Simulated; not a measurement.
# Charge state +1 of N_F in LiF (Fm-3m), part 2 of 2

How does the lattice of LiF (Fm-3m) respond to N_F at charge +1, and which states lie at the filling edge? The model is a cell of 54 host atoms with 1 F taken out and 1 N put in.

Plane-wave PAW DFT, PBEsol; relaxation and single points of a defect supercell at fixed charge in a uniform background.

So far: The starting structure; Relaxation, PBEsol.

**3. Single point on the relaxed structure**

Level of this step: plane-wave PAW DFT, PBEsol; single point of a charged defect supercell on the structure relaxed with PBEsol; PAW set soft_1.

The relaxed structure is kept and the sampling changed to a 2×2×2 shifted mesh. This run also reports how far each state near the gap is spread, and the spin density at the nuclei.

The sampling is now a 2×2×2 shifted mesh.

qp1_M3.point/input.yaml reads:

```yaml
crystal:
  checkpoint: "../qp1_M3.relax.run"
  host: checkpoint
total_charge: 1
basis:
  ecutwfc: 420
  xc_grid: 2
hamiltonian:
  xc: pbesol
  pseudopotentials: { kind: paw, paw: { folder: soft_1 }, xc_functional: pbe }
kpoints:
  mp_grid: { grid: [2, 2, 2], shift: [0.5, 0.5, 0.5] }
magnetization:
  spin_polarized: true
  initial_magnetization: 3
  spin_locking: { lock_magnetization: hard }
scf:
  occupations: { method: fermi_dirac, width: 0.01 }
  max_iter: 60
output:
  forces: true
  eigenvalues: true
  charged_corrections:
    epsilon: 2.09
    static_epsilon: 9.46
    defect_position: [0.5, 0.5, 0.5]
  eigenstates: { localisation: true }
  populations: true
  efg: {}
  band_densities: [{ bands: [v1, v1] }, { bands: [c1, c1] }]
  write_density: true
  write_potential: true
  volumetric_format: npy
checkpoint:
  read: "../qp1_M3.relax.run"
  write: "../qp1_M3.point.run"
  compress: false
  write_wavefunctions: false
  write_every: 100000
```

Run with:

```console
> dft run input.yaml --threads 4 --pin off --max-ram 7536MiB --backend cpu --events-out ev --progress --plain --runs-dir out
```

Numbers of over 12 decimals in the logs are rounded to 6 here.

What it wrote:

```text
[...]
crystal.checkpoint: the structure is that of <dir>, a `relax` run, at its step 6: its result, under pbesol at a charge of 1 e; 54 atoms read, 0 with a starting moment; crystal.structure_sha256 for this input is
[...]
Crystal: 54 atoms, lattice volume = 434.138 Å³
Basis set: ecut = 420 eV, 8441 PW (Γ), exchange–correlation on 120×120×120 points (8 copies of the dense FFT grid, shifted against one another)
Bands: 189, of which v1, the nominal top of the filled ones, is band 134 counted from 1 (133 counted from 0)
Symmetry: 1 space group operations
[...]
k-points: 4 of 8 (time reversal used)
[...]
Stability of the state it starts from, as read at its close in the collinear treatment: not read negative (Ritz values of 1 − χ₀K, real part plus size of imaginary part, from 0.89 to 1.2, by its mixing steps under no symmetry); [...]
Starting moments: Σ|m| = 3 μB on 54 of 54 sites; this step starts from the density that it was given
[...]
iter 1 solved again at ethr=1.52e-6 eV; its pass at ethr=3.10e-3 eV (dr2=4.05e-3 eV) is discarded
[...]
SCF iter   7: F=-26752.802878 eV  HF=-26752.802878 eV  |F-HF|=1.93e-9  |Δ(HF+E_count)|=   3.11e-8  Δρ=8.21e-7 (↑8.21e-7 ↓6.61e-7)  dr2=4.78e-9  dr2_m=3.16e-10  M=3.000 μB ∫|m|=3.055 μB  ethr=3.75e-11  ⟨swp⟩=13.5  Hψ=9099  notcnv=0
SCF 1 converged in 7 iterations: F = -26752.802878 eV  dr2 = 4.78e-9
[...]
SCF converged after 7 iterations
[...]
Magnetization: 3.0000 μB (135.0000 up, 132.0000 down)
Absolute magnetization: 3.0533 μB (∫|ρ↑−ρ↓|, with the PAW one-centre terms)
[...]
Per-site moments (μB) at R_I (Å): [(3.852626444278453e-5, 0.813786), (0.000787979, 0.824474), (0.000250495, 0.824476), [... 51 left out ...]
Free energy (F): -26752.802878 eV
[...]
Internal energy: -26752.802878 eV  (E = F + TS)
E sigma→0 (E₀):  -26752.802878 eV
Fermi energy:    2.288860 (↑ 5.748303, ↓ 2.271992) eV
[...]
--- Forces (eV/Å), atoms counted from 1 ---
  atom   1  Li    -0.00111487    -0.00011262    -0.00063648
  atom   2  F      0.00117297     0.00120785     0.00186899
  [... 23 atoms left out ...]
  atom  26  F      0.00389144     0.00434197    -0.00181524
  [... 1 atom left out ...]
  atom  28  N     -0.00098860    -0.00089833     0.00027479
  atom  29  Li     0.00972659     0.00740185    -0.01418774
  [... 2 atoms left out ...]
  atom  32  F      0.00065156     0.01253240    -0.01260550
  atom  33  Li     0.01094070    -0.01412294     0.00765958
  [... 1 atom left out ...]
  atom  35  Li     0.01534476    -0.01316416    -0.01149019
  [... 8 atoms left out ...]
  atom  44  F      0.01286976     0.00024563    -0.01386795
  atom  45  Li    -0.01459942     0.01114806     0.01157380
  [... 1 atom left out ...]
  atom  47  Li    -0.01426281     0.01448341    -0.00848682
  [... 3 atoms left out ...]
  atom  51  Li    -0.01102949    -0.00904250     0.01324652
  [... 3 atoms left out ...]
  max |Σ_I F_I| component: 6.20e-7 eV/Å
--- PAW observables at the nuclei: V_zz in 10²¹ V/m², potentials from the cell's mean, atoms counted from 1 ---
  [... 50 lines on atoms farther from the defect left out ...]
  atom  26  F  V_zz =    +1.135044   η = 0.9339   by run symmetry: allowed
            electrostatic potential = -734.666474 V   contact ρ = 3115.155941 e/Å³   contact ρ_s (e/Å³): all electrons +0.062929, valence +0.118421
  [... 2 lines on atoms farther from the defect left out ...]
  atom  28  N  V_zz =    +0.011396   η = 0.2143   by run symmetry: allowed
[...]
atom  29  Li V_zz =    +0.087175   η = 0.0026   by run symmetry: allowed
[...]
atom  32  F  V_zz =    +1.126904   η = 0.9442   by run symmetry: allowed
[...]
atom  33  Li V_zz =    +0.087305   η = 0.0022   by run symmetry: allowed
[...]
atom  35  Li V_zz =    +0.087297   η = 0.0013   by run symmetry: allowed
[...]
atom  44  F  V_zz =    +1.128146   η = 0.9412   by run symmetry: allowed
[...]
atom  45  Li V_zz =    +0.087422   η = 0.0019   by run symmetry: allowed
[...]
atom  47  Li V_zz =    +0.087222   η = 0.0008   by run symmetry: allowed
[...]
atom  51  Li V_zz =    +0.086982   η = 0.0013   by run symmetry: allowed
[...]
--- Charged-cell corrections in eV (Makov–Payne, q = +1.000 e, ε = 2.090 of the electrons, 9.460 with the ions) ---
[...]
E_corr1          = +1.314032  (monopole, q²α_M/2εL)
  F Makov-Payne    = n/a  (the rows are of the electrons' constant alone; dft place-levels tells what screens the charge)
[...]
--- Band table (eV; the first three rows and the last of 8) ---
[...]
[... further k-points left out ...]
--- Löwdin populations: 54 sites ---
  site symbol       q [e]    m [muB]
     0     Li      2.2163     0.0002
     1      F      7.7153     0.0009
  [... 23 atoms left out ...]
    25      F      7.7001     0.0267
  [... 1 atom left out ...]
    27      N      5.0957     2.6836
    28     Li      2.2259    -0.0013
  [... 2 atoms left out ...]
    31      F      7.6999     0.0269
    32     Li      2.2259    -0.0013
  [... 1 atom left out ...]
    34     Li      2.2259    -0.0013
  [... 8 atoms left out ...]
    43      F      7.6998     0.0269
    44     Li      2.2259    -0.0013
  [... 1 atom left out ...]
    46     Li      2.2259    -0.0013
  [... 3 atoms left out ...]
    50     Li      2.2259    -0.0013
  [... 3 atoms left out ...]
  spilling = 0.005768 (of n_electrons = 267.000000)
--- Band densities, each state counted as filled ---
  window                                       electrons  max residual (eV)  cut levels
  bands: [v1, v1]                    1.000000 + 1.000000             1.7e-4           2
  bands: [c1, c1]                    1.000000 + 1.000000             1.7e-4           2
```

The job ended after 72 s (4 threads of Arm Neoverse V1, shared host; peak memory 2 GiB).

The column dr2 measures how far the density is from self-consistency, as an energy; F and HF (Harris–Foulkes) agree once it is small.

Under PBEsol at a 2×2×2 shifted mesh the largest force component on this structure is 0.02 eV/Å.

From eigenstates.tsv, first k-point; energies on the run's zero. The participation number counts the atoms that a state is spread over, of 54; bands count from 0.

| spin | band | energy (eV) | occupation | participation | largest share on | share |
| --- | --- | --- | --- | --- | --- | --- |
| down | 126 | 0.913 | 1.00 | 18.0 | F4 | 0.10 |
| down | 127 | 0.913 | 1.00 | 17.9 | F20 | 0.11 |
| down | 128 | 0.923 | 1.00 | 22.0 | F54 | 0.08 |
| down | 129 | 0.923 | 1.00 | 21.8 | F54 | 0.08 |
| down | 130 | 1.006 | 1.00 | 24.9 | F20 | 0.07 |
| down | 131 | 1.006 | 1.00 | 24.9 | F52 | 0.07 |
| down | 132 | 3.575 | 0.00 | 1.7 | N28 | 0.76 |
| down | 133 | 3.632 | 0.00 | 1.7 | N28 | 0.75 |
| down | 134 | 3.633 | 0.00 | 1.7 | N28 | 0.75 |
| down | 135 | 10.497 | 0.00 | 53.2 | Li23 | 0.02 |
| down | 136 | 11.461 | 0.00 | 50.9 | F2 | 0.03 |
| up | 129 | 0.896 | 1.00 | 18.8 | F54 | 0.10 |
| up | 130 | 0.896 | 1.00 | 18.7 | F54 | 0.09 |
| up | 131 | 0.942 | 1.00 | 18.2 | F8 | 0.10 |
| up | 132 | 0.942 | 1.00 | 18.2 | F20 | 0.11 |
| up | 133 | 1.042 | 1.00 | 24.0 | N28 | 0.08 |
| up | 134 | 1.042 | 1.00 | 23.9 | N28 | 0.08 |
| up | 135 | 10.442 | 0.00 | 53.6 | Li23 | 0.02 |
| up | 136 | 11.418 | 0.00 | 51.4 | F2 | 0.03 |
| up | 137 | 11.753 | 0.00 | 51.3 | Li31 | 0.03 |
| up | 138 | 11.827 | 0.00 | 42.5 | F32 | 0.04 |
| up | 139 | 11.827 | 0.00 | 42.5 | F44 | 0.03 |

Under PBEsol at the first k-point of a 2×2×2 shifted mesh, the highest filled state is spin up, spread over 24 of 54 atoms, and the lowest empty one, 2.53 eV above it, is spin down, spread over 2 of 54 atoms.

Valence electrons by atom (Löwdin), nearest atoms first, with the excess over far atoms of the same element, which can also hold differences between inequivalent host sites (the log counts sites from 0):

| atom | distance from the centre (Å) | electrons | excess |
| --- | --- | --- | --- |
| N28 | 0.01 | 5.096 | - |
| Li33 | 2.21 | 2.226 | 0.009 |
| Li51 | 2.21 | 2.226 | 0.009 |
| Li45 | 2.21 | 2.226 | 0.009 |
| Li35 | 2.21 | 2.226 | 0.009 |
| Li47 | 2.21 | 2.226 | 0.009 |
| Li29 | 2.21 | 2.226 | 0.009 |
| F32 | 2.79 | 7.700 | -0.017 |

The largest moments in the atoms' spheres: N28 2.18, F16 0.03, F40 0.03, F24 0.03, F44 0.03, F12 0.03 μB.

Contact couplings A = (2/3) μ0 ge μB gN μN ρs / (2S h), for each element's most abundant magnetic isotope:

```csv
atom,isotope,distance from the centre (Å),contact spin density (e/Å³),A (MHz)
F30,19F,2.80,0.0632,13.1
F34,19F,2.80,0.0631,13.1
F10,19F,2.80,0.0631,13.1
F22,19F,2.80,0.0631,13.1
F46,19F,2.80,0.0631,13.1
F24,19F,2.80,0.0631,13.1
F16,19F,2.80,0.0630,13.1
F40,19F,2.80,0.0630,13.1
F12,19F,2.80,0.0630,13.1
F44,19F,2.80,0.0629,13.1
```

Spin density in the ac plane at fractional y = 0.500, through the centre, with atoms of F and N within 0.45 Å of it.

Ten even steps from '_' (0.0 e/Å³) to '@' (1.7 e/Å³), each cell a mean:
```
________________________________________________
________________________________________________
________________________________________________
________________________________________________
________________________________________________
________________________________________________
________________________________________________
________________________________________________
________________________________________________
__________________..::::..______________________
__________________..++%%##::____________________
____________________==@@@@##..__________________
____________________::**@@%%::__________________
______________________::==++::__________________
__________________________....__________________
________________________________________________
________________________________________________
________________________________________________
________________________________________________
________________________________________________
________________________________________________
________________________________________________
________________________________________________
________________________________________________
```
Columns run along a (8.5 Å), rows up along c (8.5 Å). Atoms in or near the plane, at fractional coordinates: F at (0.17, 0.17), F at (0.17, 0.50), F at (0.17, 0.83), F at (0.50, 0.17), N at (0.50, 0.50), F at (0.50, 0.83), F at (0.83, 0.17), F at (0.83, 0.50), F at (0.83, 0.83).

Electrostatic potential energy in the ac plane at fractional y = 0.500, through the centre, with atoms of F and N within 0.45 Å of it. With pseudopotentials it is smooth inside the atoms' cores, unlike the true potential.

Values in eV, 13 rows by 16 columns, each cell a mean:
```
  7   6   4   7   7   7   7   4   6   7   7   7   3   5   7   7
  7  -8 -32 -15   6   7   0 -30 -23   3   7   6 -22 -31  -5   7
  7   3 -25 -34  -2   8   6 -17 -35 -12   7   7  -4 -32 -24   6
  7   7   6   1   6   7   7   7   2   4   7   7   7   5   3   7
  7   7   7   8   7   7   5   4   6   7   7   7   7   7   7   7
  7  -5 -22  -5   7   6  -3 -26 -16   4   7   6 -18 -17   3   7
  7  -1 -33 -34   0   7   1 -30 -40 -14   6   7 -17 -39 -20   7
  7   7   2  -9   3   7   7   1 -13  -6   5   7   7  -5  -6   7
  7   7   7   7   7   7   7   7   7   6   7   7   7   8   7   7
  7   0  -7   5   7   7   4 -10  -1   7   7   6  -8  -5   6   7
  7  -8 -38 -27   4   7   2 -32 -36  -4   8   6 -23 -39 -14   7
  7   6 -11 -22   1   7   7  -2 -20  -7   7   7   3 -17 -14   7
  7   7   7   7   7   7   7   7   7   7   7   7   7   7   7   7
```
Columns run along a (8.5 Å; values clipped at the 3rd and 97th percentile), rows up along c (8.5 Å). Atoms in or near the plane, at fractional coordinates: F at (0.17, 0.17), F at (0.17, 0.50), F at (0.17, 0.83), F at (0.50, 0.17), N at (0.50, 0.50), F at (0.50, 0.83), F at (0.83, 0.17), F at (0.83, 0.50), F at (0.83, 0.83).

Valence density in the ac plane at fractional y = 0.500, through the centre, with atoms of F and N within 0.45 Å of it. It is the smooth field of the valence electrons, not physical close to the nuclei.

Ten even steps from '0' (0 e/Å³) to '9' (12 e/Å³), each cell a mean:
```
000000000000000000000000
000100000000000000010000
001430000024300000253100
001793000027830000179300
000385100004851000037410
000022100000220000001100
000000000000000000000000
000000000000000000000000
000000000000000000000000
000100000000000000010000
001441000012100000253000
001694000012210000288300
000375100001220000047400
000012000000110000002200
000000000000000000000000
000000000000000000000000
000000000000000000000000
000100000011000000110000
002430000025410000253000
002793000017940000289300
000374100003641000036400
000022000000110000001100
000000000000000000000000
000000000000000000000000
```
Columns run along a (8.5 Å), rows up along c (8.5 Å). Atoms in or near the plane, at fractional coordinates: F at (0.17, 0.17), F at (0.17, 0.50), F at (0.17, 0.83), F at (0.50, 0.17), N at (0.50, 0.50), F at (0.50, 0.83), F at (0.83, 0.17), F at (0.83, 0.50), F at (0.83, 0.83).

From the caveats of place-levels on the PBEsol run of this state at a 2×2×2 shifted mesh, each cut to its opening words:

- charge +1 (3 μB): its alignment with the host at atomic sites is doubtful: the cell is too small to show whether the defect's potential has decayed: take a larger one

**4. Outcome**

- charge: +1
- total moment: 3.00 μB, locked in the input
- energy gained in the first finished relaxation of this state as set up: 1.71 eV, from the randomly displaced start
- largest displacement from the ideal sites: 0.21 Å
- neighbours of N28: Li 2.21, Li 2.21, Li 2.21, Li 2.21, Li 2.21, Li 2.21 Å
- correction by place-levels, image charge and alignment (PBEsol): 0.33 eV
- move of N28 off its site: 0.00 Å
- highest filled state at the first k-point: spin up, spread over 24 of 54 atoms
- lowest empty state at the first k-point: 2.53 eV above it, spin down, spread over 2 of 54 atoms
- largest moment in an atom's sphere: 2.18 μB on N28
- largest contact hyperfine coupling: 13.1 MHz (19F, F30)

In words: At charge +1 the cell relaxes by 1.71 eV from its start (a figure that depends in part on that start) in its first finished relaxation; after the last one (PBEsol) atoms stand up to 0.21 Å from the ideal sites; at the first k-point the highest filled state is spread over 24 of 54 atoms and the lowest empty one lies 2.53 eV above it. place-levels (PBEsol) holds charge +1 at 3 μB (lowest) and 1 μB (1.00 eV over the lowest), and puts (+1/0) at 2.54 eV above the valence top, with a gap of 9.06 eV. The energy fell by 1.706 eV from the randomly displaced start; against the sites as typed, Li51 ends farthest off, by 0.21 Å, once the mean shift is taken out. Against a neutral run at the same places, place-levels reads the difference in charge as narrow (0.70 Å where it is widest against the cell, wide from 1.20 Å); the carrier so read can be that of either run. Keep in mind: the images are only 8.5 Å apart; PBEsol makes the gap too small and tends to spread out bound carriers.

[Logs are printed without paths, hosts, clocks, repeated set-up lines and the standing remarks that a program may print on its own settings, such as how far it seeks lower states.]

[Hosts, paths, dates, database ids (printed as entryN), source tags and the programs' standing remarks are cut or masked in the printed files.]

[A defect's name tells the site on which it was built; relaxed atoms can leave that site.]

[For some hosts the program warned that the k-mesh of the response run may be too coarse for force constants and the static dielectric constant; such warnings are not shown here.]
